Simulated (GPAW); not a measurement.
Consider Mn3ZnC (Pm-3m).

```
Zn Mn C
1.0
     3.87554    0.00000    0.00000
     0.00000    3.87554    0.00000
     0.00000    0.00000    3.87554
Zn Mn C
1 3 1
Direct
  0.00000 0.00000 0.00000
  0.50000 0.00000 0.50000
  0.50000 0.50000 0.00000
  0.00000 0.50000 0.50000
  0.50000 0.50000 0.50000
```

Absorber: atom 5, with 6 Mn at 1.94 Å (octahedral, site symmetry m-3m). Method: GPAW, LDA, excited-electron core hole (neutral cell), 10-atom cell with 5.5 Å between holes, 8×8×8 k points, dipole transitions, Gaussian full width 0.9 eV up to 4 eV, rising linearly to 3.5 eV at 25 eV.

Q: What does the C K edge look like?

Main maxima up to 24 eV above the zero (height): 2.1 eV (2.14), 4.5 eV (1.71), 9.0 eV (1.39), 16.1 eV (1.38) and 23.4 eV (0.58). A K edge sees empty p states; the first features are C p mixed into the empty d states of the Mn neighbours, and the broad ones above probably into the cations' higher empty bands. The total-energy difference is 279.30 eV. The functional leaves an error in such absolute values: in the free atom LDA prices this hole 2.9 eV below PBE (computed apart), and PBE is itself good to a few eV.

The C K spectrum (energy from the lowest empty level; intensity scaled to a mean of 1 over the first 20 eV):

```
E (eV)  intensity
  -2.0       0.00
  -1.5       0.00
  -1.0       0.00
  -0.5       0.04
   0.0       0.32
   0.5       1.02
   1.0       1.43
   1.5       1.66
   2.0       2.10
   2.5       1.90
   3.0       1.41
   3.5       1.28
   4.0       1.49
   4.5       1.71
   5.0       1.54
   5.5       1.12
   6.0       0.76
   6.5       0.60
   7.0       0.57
   7.5       0.66
   8.0       0.89
   8.5       1.21
   9.0       1.39
   9.5       1.26
  10.0       0.94
  10.5       0.65
  11.0       0.49
  11.5       0.43
  12.0       0.43
  12.5       0.44
  13.0       0.49
  13.5       0.57
  14.0       0.71
  14.5       0.90
  15.0       1.11
  15.5       1.29
  16.0       1.38
  16.5       1.34
  17.0       1.18
  17.5       0.95
  18.0       0.72
  18.5       0.55
  19.0       0.45
  19.5       0.41
  20.0       0.41
  20.5       0.43
  21.0       0.45
  21.5       0.48
  22.0       0.52
  22.5       0.55
  23.0       0.57
  23.5       0.58
  24.0       0.57
  24.5       0.54
  25.0       0.51
  25.5       0.49
  26.0       0.49
  26.5       0.51
  27.0       0.55
  27.5       0.59
  28.0       0.63
  28.5       0.65
  29.0       0.64
  29.5       0.62
  30.0       0.58
  30.5       0.54
  31.0       0.52
  31.5       0.51
  32.0       0.50
```

The hole lies in one spin channel, while the script sums the empty states of both and takes the lower zero; where the two channels are split, this blurs and shifts the curve. The spins start ferromagnetically in a simple order, which needn't be the measured one; gap and edge can depend on it. The holes are only 5.5 Å apart, so the shape is probably not converged with cell size; no larger cell was run here. The structure is a computed Materials Project entry and may be a hypothetical form.

What the underlying runs cost (GPAW, LDA, spin-polarised, Mn3ZnC, cutoff 430 eV), all on 2 MPI ranks of Arm Neoverse V2, shared host:

| run | atoms | k-mesh | spectrum's k-mesh | empty bands | core hole | wall time |
| --- | --- | --- | --- | --- | --- | --- |
| SCF | 5 | 7×7×7 | – | – | – | 28 s |
| core-level spectrum | 10 | 6×6×6 | 8×8×8 | 102 | XCH | 8.5 min |

[Banner, clock and machine lines of the logs are left out without a mark of their own.]

[Logs are printed without paths, hosts, clocks, repeated set-up lines and the standing remarks that a program may print on its own settings, such as how far it seeks lower states.]

[Hosts, paths, dates, database ids (printed as entryN), source tags and the programs' standing remarks are cut or masked in the printed files.]

[Lists of maxima count a maximum above −3 eV only where it reaches 4 % of the highest in the window and stands out from its surroundings by 2 % of it (1.5 % where it reaches 55 %); shoulders and weaker maxima are passed over, and of the rest the first, up to two pre-edge ones and the few strongest are named.]
